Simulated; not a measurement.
# Charge state 0 of V_Rb in Rb2Ni3S4 (Fmmm), part 2 of 3

How does the lattice of Rb2Ni3S4 (Fmmm) respond to V_Rb at charge 0, and which states lie at the filling edge? The model is a cell of 36 host atoms with 1 Rb taken out.

Plane-wave PAW DFT, PBEsol; relaxation and single points of a defect supercell.

So far. Step 2 (Geometry, PBEsol): After 100 cycles the residual stands at 0.037, against 0.94 at cycle 51 and a least value of 0.019. The cap of 100 cycles in the input ended the loop.

### 3. Geometry

Level of this step: plane-wave PAW DFT, PBEsol; relaxation of all atoms of a defect supercell.

Each atom starts 0.05 Å or so off its site in a random direction: a symmetric start keeps its symmetry, and would miss off-centre moves and Jahn–Teller distortions. Forces are taken at the zone centre alone. The electron count is odd, so at least one spin is unpaired; this run locks the moment at 1 μB.

Run again with a Fermi–Dirac width of 0.01 eV in place of fixed occupations.

Input file q0_M1.relax_smeared/input.yaml:

```yaml
crystal:
  lattice:
    - [2.90478861, 4.92638662, 0.0]
    - [2.90478861, -4.92638662, 0.0]
    - [-2.90478861, 0.0, -6.80468821]
  atoms:
    - { symbol: Rb, position: [0.34094938, 0.34094938, 0.68189876] }
    - { symbol: Rb, position: [0.65905062, 0.65905062, 0.31810124] }
    - { symbol: Ni, position: [0.0, 0.0, 0.0] }
    - { symbol: Ni, position: [0.5, 0.0, 0.0] }
    - { symbol: Ni, position: [0.0, 0.5, 0.0] }
    - { symbol: S, position: [0.27206653, 0.93666548, 0.20873202] }
    - { symbol: S, position: [0.06333452, 0.72793347, 0.79126798] }
    - { symbol: S, position: [0.93666548, 0.27206653, 0.20873202] }
    - { symbol: S, position: [0.72793347, 0.06333452, 0.79126798] }
  supercell: [2, 2, 1]
  defects: [{ vacancy: 1 }]
basis:
  ecutwfc: 420
  xc_grid: 2
hamiltonian:
  xc: pbesol
kpoints:
  mp_grid: { grid: [1, 1, 1] }
magnetization:
  spin_polarized: true
  initial_magnetization: 1
  spin_locking: { lock_magnetization: hard }
scf:
  occupations: { method: fermi_dirac, width: 0.01 }
  max_iter: 100
output:
  forces: true
  charged_corrections: { epsilon: [8.51, 8.48, 4.74], static_epsilon: [11.03, 10.99, 8.53] }
relax:
  f_tol: 0.01
  max_steps: 80
  random_displacement: { amplitude: 0.05, seed: 1151 }
checkpoint:
  write: "../q0_M1.relax_smeared.run"
  compress: false
  write_wavefunctions: true
  write_every: 100000
```

Command:

```
> dft run input.yaml --threads 4 --pin off --max-ram 6594MiB --backend cpu --events-out ev --progress --plain --runs-dir out
```

Numbers of over 12 decimals in the logs are rounded to 6 here.

Log:

```text
[...]
Crystal: 35 atoms, lattice volume = 779.007 Å³
Basis set: ecut = 420 eV, 15247 PW (Γ), exchange–correlation on 160×160×100 points (8 copies of the dense FFT grid, shifted against one another)
Bands: 226, of which v1, the nominal top of the filled ones, is band 188 counted from 1 (187 counted from 0)
Symmetry: 1 space group operations
k-points: 1
[...]
Starting moments: Σ|m| = 1 μB on 35 of 35 sites
[...]
SCF iter   1: F=—  HF=-106332.234264 eV  |F-HF|=—  |Δ(HF+E_count)|=         —  Δρ=3.17e-2 (↑3.17e-2 ↓2.93e-2)  dr2=2.48e1  dr2_m=9.91e-2  M=1.000 μB ∫|m|=1.021 μB  β_m=0.30  ethr=3.10e-3  ⟨swp⟩=6.0  Hψ=1718  notcnv=0  defer=24
[...]
spin=Collinear: Kerker preconditioning applied to the charge; magnetization (m = ρ↑ − ρ↓) channel mixes plain (no charge-response kernel on spin).
SCF iter   2: F=—  HF=-106344.680830 eV  |F-HF|=—  |Δ(HF+E_count)|=    1.24e1  Δρ=2.26e-2 (↑2.26e-2 ↓2.08e-2)  dr2=1.56e1  dr2_m=5.25e-2  M=1.000 μB ∫|m|=1.017 μB  β_m=0.65  ethr=3.10e-3  ⟨swp⟩=2.0  Hψ=540  notcnv=0  defer=56
[...]
SCF iter  34: F=-106361.347756 eV  HF=-106361.347756 eV  |F-HF|=7.48e-8  |Δ(HF+E_count)|=   1.78e-9  Δρ=2.69e-6 (↑7.49e-7 ↓2.69e-6)  dr2=8.10e-8  dr2_m=9.16e-9  M=1.000 μB ∫|m|=1.122 μB  ethr=4.13e-11  ⟨swp⟩=2.0  Hψ=828  notcnv=0
SCF 1 converged in 34 iterations: F = -106361.347756 eV  dr2 = 8.10e-8
[...]
relax step   1: F+E_penalty+E_count = -106361.34775585 eV  Δ(F+E_penalty+E_count) = +0.000e0 eV  max|allowed force component| = 1.006e0 eV/Å  Δτ_max = 0.0000 Å  (34 SCF iters, dr2 threshold 2.50e-6 eV, accepted)
[... the SCF cycles and remarks between the steps are left out from here to the last step ...]
relax step   2: F+E_penalty+E_count = -106361.66277259 eV  Δ(F+E_penalty+E_count) = -3.150e-1 eV  max|allowed force component| = 6.261e-1 eV/Å  Δτ_max = 0.1212 Å  (14 SCF iters, dr2 threshold 6.33e-5 eV, accepted)
relax step   3: F+E_penalty+E_count = -106361.77363235 eV  Δ(F+E_penalty+E_count) = -1.109e-1 eV  max|allowed force component| = 3.653e-1 eV/Å  Δτ_max = 0.2000 Å  (16 SCF iters, dr2 threshold 2.45e-5 eV, accepted)
relax step   4: F+E_penalty+E_count = -106361.83164240 eV  Δ(F+E_penalty+E_count) = -5.801e-2 eV  max|allowed force component| = 3.795e-2 eV/Å  Δτ_max = 0.0853 Å  (13 SCF iters, dr2 threshold 4.54e-5 eV, accepted)
relax step   5: F+E_penalty+E_count = -106361.83164295 eV  Δ(F+E_penalty+E_count) = -5.561e-7 eV  max|allowed force component| = 3.791e-2 eV/Å  Δτ_max = 0.0000 Å  (7 SCF iters, accepted)
relax step   6: F+E_penalty+E_count = -106361.83413923 eV  Δ(F+E_penalty+E_count) = -2.496e-3 eV  max|allowed force component| = 2.249e-2 eV/Å  Δτ_max = 0.0149 Å  (14 SCF iters, accepted)
relax step   7: F+E_penalty+E_count = -106361.83546610 eV  Δ(F+E_penalty+E_count) = -1.327e-3 eV  max|allowed force component| = 1.800e-2 eV/Å  Δτ_max = 0.0157 Å  (13 SCF iters, dr2 threshold 1.78e-7 eV, accepted)
relax step   8: F+E_penalty+E_count = -106361.83599496 eV  Δ(F+E_penalty+E_count) = -5.289e-4 eV  max|allowed force component| = 9.519e-3 eV/Å  Δτ_max = 0.0091 Å  (13 SCF iters, dr2 threshold 1.14e-7 eV, accepted)
iter 1 solved again at ethr=1.00e-12 eV; its pass at ethr=3.10e-3 eV (dr2=4.07e-10 eV) is discarded
[...]
SCF iter   3: F=-106361.835995 eV  HF=-106361.835995 eV  |F-HF|=6.40e-10  |Δ(HF+E_count)|=  4.51e-10  Δρ=2.61e-7 (↑5.44e-8 ↓2.61e-7)  dr2=8.29e-10  dr2_m=9.59e-11  M=1.000 μB ∫|m|=1.174 μB  ethr=1.00e-12  ⟨swp⟩=1.0  Hψ=913  notcnv=0
SCF 9 converged in 3 iterations: F = -106361.835995 eV  dr2 = 8.29e-10
relax step   9: F+E_penalty+E_count = -106361.83599496 eV  Δ(F+E_penalty+E_count) = -1.310e-9 eV  max|allowed force component| = 9.512e-3 eV/Å  Δτ_max = 0.0000 Å  (3 SCF iters, accepted)
NSCF: frozen V_eff on 1 k-points
the band table was solved once a step of the walk had ended and its energy, with any forces and stress, was formed, with the checks that follow a solve (1818 applications of the Hamiltonian). They found nothing against the state; [...]
SCF converged after 3 iterations
Magnetization: 1.0000 μB (188.0000 up, 187.0000 down)
Absolute magnetization: 1.1726 μB (∫|ρ↑−ρ↓|, with the PAW one-centre terms)
[...]
Per-site moments (μB) at R_I (Å): [(0.000824076, 1.355998), (0.121305, 0.896232), (0.088576, 0.897378), [... 32 left out ...]
Free energy (F): -106361.835995 eV
[...]
Internal energy: -106361.835112 eV  (E = F + TS)
E sigma→0 (E₀):  -106361.835553 eV
Entropy (-TS):   -0.000883 eV (-0.025 meV/atom)
Fermi energy:    6.920306 (↑ 7.419948, ↓ 6.920165) eV
[...]
--- Forces (eV/Å), atoms counted from 1 ---
  atom   1  Rb     0.00051994     0.00124720     0.00238949
  atom   2  Ni     0.00254252     0.00105513    -0.00182762
  atom   3  Ni     0.00725626    -0.00951207    -0.00267591
  atom   4  Ni     0.00324407    -0.00184226     0.00152735
  atom   5  S     -0.00467069    -0.00006134    -0.00375699
  atom   6  S     -0.00551389     0.00387411    -0.00152501
  atom   7  S     -0.00075603     0.00245842     0.00144838
  atom   8  S      0.00341586    -0.00098910     0.00365861
  atom   9  Rb     0.00105336    -0.00177111     0.00227989
  atom  10  Rb    -0.00235065    -0.00095153    -0.00400980
  atom  11  Ni    -0.00139602     0.00151752     0.00176048
  atom  12  Ni    -0.00822058     0.00017117     0.00287544
  atom  13  Ni    -0.00361298    -0.00434251    -0.00241619
  atom  14  S     -0.00140913     0.00084267     0.00482417
  atom  15  S     -0.00162934    -0.00175188     0.00062051
  atom  16  S      0.00224736     0.00034923    -0.00144253
  atom  17  S     -0.00074374     0.00195466     0.00127421
  atom  18  Rb    -0.00192653    -0.00106415    -0.00055569
  atom  19  Rb     0.00086665    -0.00083130    -0.00051627
  atom  20  Ni     0.00706676     0.00279219    -0.00485967
  atom  21  Ni    -0.00256839    -0.00599956     0.00149801
  atom  22  Ni     0.00613603    -0.00006539    -0.00102827
  atom  23  S     -0.00367643     0.00103934     0.00533868
  atom  24  S      0.00073094    -0.00187349    -0.00301736
  atom  25  S      0.00071885     0.00086735    -0.00208530
  atom  26  S     -0.00013851     0.00047892     0.00060713
  atom  27  Rb     0.00266996    -0.00134092    -0.00348365
  atom  28  Rb    -0.00117448     0.00151678     0.00047944
  atom  29  Ni     0.00640030     0.00231087     0.00050990
  atom  30  Ni    -0.00410966    -0.00109571     0.00154184
  atom  31  Ni     0.00210396     0.00942113     0.00129548
  atom  32  S      0.00163357    -0.00013578     0.00181643
  atom  33  S      0.00061444     0.00580551    -0.00356162
  atom  34  S     -0.00131717    -0.00154984    -0.00281883
  atom  35  S     -0.00400412    -0.00252011     0.00384113
  max |Σ_I F_I| component: 5.84e-6 eV/Å
--- Band table (eV) ---
[...]
--- Relaxed structure (9 steps of the walk, 9 accepted, 0 SCFs on fresh bases) ---
  F+E_penalty+E_count = -106361.83599496 eV   max|allowed force component| = 9.512e-3 eV/Å
  atoms:
    - { symbol: Rb, position: [0.183332, 0.184196, 0.660288] }
    - { symbol: Ni, position: [-0.001508, 0.000849, -0.002140] }
    - { symbol: Ni, position: [0.249820, -0.003584, 0.000882] }
    - { symbol: Ni, position: [0.000945, 0.247090, -0.000487] }
    - { symbol: S, position: [0.134780, 0.464577, 0.210766] }
    - { symbol: S, position: [0.032961, 0.363038, 0.792551] }
    - { symbol: S, position: [0.466423, 0.139270, 0.212907] }
    - { symbol: S, position: [0.364598, 0.037069, 0.794186] }
    - { symbol: Rb, position: [0.170021, 0.669438, 0.679242] }
    - { symbol: Rb, position: [0.331252, 0.833023, 0.324931] }
    - { symbol: Ni, position: [0.006707, 0.503752, 0.001749] }
    - { symbol: Ni, position: [0.250101, 0.506382, 0.005911] }
    - { symbol: Ni, position: [0.005502, 0.753841, -0.001058] }
    - { symbol: S, position: [0.135280, 0.971042, 0.207040] }
    - { symbol: S, position: [0.031935, 0.866903, 0.788992] }
    - { symbol: S, position: [0.467877, 0.636984, 0.213461] }
    - { symbol: S, position: [0.364901, 0.533424, 0.799058] }
    - { symbol: Rb, position: [0.670531, 0.172726, 0.684825] }
    - { symbol: Rb, position: [0.830014, 0.330565, 0.319488] }
    - { symbol: Ni, position: [0.493832, -0.000386, 0.003385] }
    - { symbol: Ni, position: [0.744714, -0.001848, -0.000752] }
    - { symbol: Ni, position: [0.500458, 0.254918, 0.006855] }
    - { symbol: S, position: [0.642946, 0.473819, 0.213201] }
    - { symbol: S, position: [0.537770, 0.369234, 0.799304] }
    - { symbol: S, position: [0.962703, 0.132523, 0.206085] }
    - { symbol: S, position: [0.858246, 0.027989, 0.788724] }
    - { symbol: Rb, position: [0.642514, 0.643801, 0.650985] }
    - { symbol: Rb, position: [0.830671, 0.832582, 0.321185] }
    - { symbol: Ni, position: [0.502273, 0.502489, 0.007381] }
    - { symbol: Ni, position: [0.756615, 0.504494, 0.004206] }
    - { symbol: Ni, position: [0.495737, 0.750858, 0.005361] }
    - { symbol: S, position: [0.632996, 0.970687, 0.212156] }
    - { symbol: S, position: [0.525045, 0.862802, 0.792130] }
    - { symbol: S, position: [0.976124, 0.641145, 0.210766] }
    - { symbol: S, position: [0.868503, 0.533850, 0.791053] }
```

Run time: 2.4 min. Hardware: 4 threads of Arm Neoverse V2, shared host; peak memory 1.4 GiB; 9.3 min of CPU time.

Relaxation path:

| step | energy less that of the first step (eV) | largest force component (eV/Å) |
| --- | --- | --- |
| 1 | 0.0000 | 1.0063 |
| 2 | -0.3150 | 0.6261 |
| 3 | -0.4259 | 0.3653 |
| 4 | -0.4839 | 0.0379 |
| 5 | -0.4839 | 0.0379 |
| 6 | -0.4864 | 0.0225 |
| 7 | -0.4877 | 0.0180 |
| 8 | -0.4882 | 0.0095 |
| 9 | -0.4882 | 0.0095 |

The atoms that moved most (Å, from the sites as typed, ahead of the random displacement, the mean shift of all atoms taken out):

| atom | dx | dy | dz | length |
| --- | --- | --- | --- | --- |
| Rb27 | -0.232 | -0.001 | 0.215 | 0.316 |
| Rb1 | 0.213 | 0.004 | 0.151 | 0.262 |
| S34 | 0.065 | 0.038 | -0.009 | 0.076 |
| Ni20 | -0.052 | -0.045 | -0.019 | 0.071 |
| S24 | 0.039 | 0.020 | -0.050 | 0.067 |
| Ni11 | 0.052 | 0.041 | -0.007 | 0.067 |
| S33 | -0.052 | -0.042 | -0.001 | 0.066 |
| S23 | 0.055 | 0.026 | -0.026 | 0.066 |

Final coordinates:

```xyz
35
Lattice="5.8096 9.8528 0.0000 5.8096 -9.8528 0.0000 -2.9048 0.0000 -6.8047" Properties=species:S:1:pos:R:3 pbc="T T T"
Rb    0.2172   -0.0085   -4.4931
Ni    0.0024   -0.0232    0.0146
Ni    1.4280    2.4967   -0.0060
Ni    1.4424   -2.4252    0.0033
S     2.8698   -3.2494   -1.4342
S    -0.0016   -3.2522   -5.3931
S     2.9004    3.2234   -1.4488
S     0.0266    3.2271   -5.4042
Rb    2.9038   -4.9206   -4.6220
Rb    5.8201   -4.9438   -2.2111
Ni    2.9605   -4.8973   -0.0119
Ni    4.3777   -2.5251   -0.0402
Ni    4.4145   -7.3732    0.0072
S     5.8259   -8.2346   -1.4088
S     2.9300   -8.2267   -5.3688
S     5.7987   -1.6662   -1.4525
S     2.8978   -1.6604   -5.4373
Rb    2.9097    4.9048   -4.6600
Rb    5.8144    4.9210   -2.1740
Ni    2.8569    4.8694   -0.0230
Ni    4.3179    7.3557    0.0051
Ni    4.3685    2.4193   -0.0466
S     5.8686    1.6664   -1.4508
S     2.9475    1.6605   -5.4390
S     5.7642    8.1796   -1.4023
S     2.8576    8.1803   -5.3670
Rb    5.5820   -0.0127   -4.4298
Rb    8.7298   -0.0188   -2.1856
Ni    5.8158   -0.0021   -0.0502
Ni    7.3143    2.4841   -0.0286
Ni    7.2266   -2.5137   -0.0365
S     8.7005   -3.3272   -1.4437
S     5.7618   -3.3278   -5.3902
S     8.7834    3.3005   -1.4342
S     5.8492    3.2973   -5.3829
```

The largest force component ends at 0.0095 eV/Å, within the tolerance of 0.01 eV/Å. The energy fell by 0.49 eV, counted from the randomly displaced start.

Neighbours of the ideal centre at the end:

| atom | distance (Å) |
| --- | --- |
| S7 | 3.302 |
| S5 | 3.331 |
| S14 | 3.396 |
| S16 | 3.414 |
| S23 | 3.474 |
| S25 | 3.476 |
| Rb27 | 3.507 |
| Ni22 | 3.533 |
| Rb1 | 3.556 |
| Ni4 | 3.567 |

(Part 2 of 3 ends here.)

[Logs are printed without paths, hosts, clocks, repeated set-up lines and the standing remarks that a program may print on its own settings, such as how far it seeks lower states.]

[Hosts, paths, dates, database ids (printed as entryN), source tags and the programs' standing remarks are cut or masked in the printed files.]

[A defect's name tells the site on which it was built; relaxed atoms can leave that site.]

[For some hosts the program warned that the k-mesh of the response run may be too coarse for force constants and the static dielectric constant; such warnings are not shown here.]
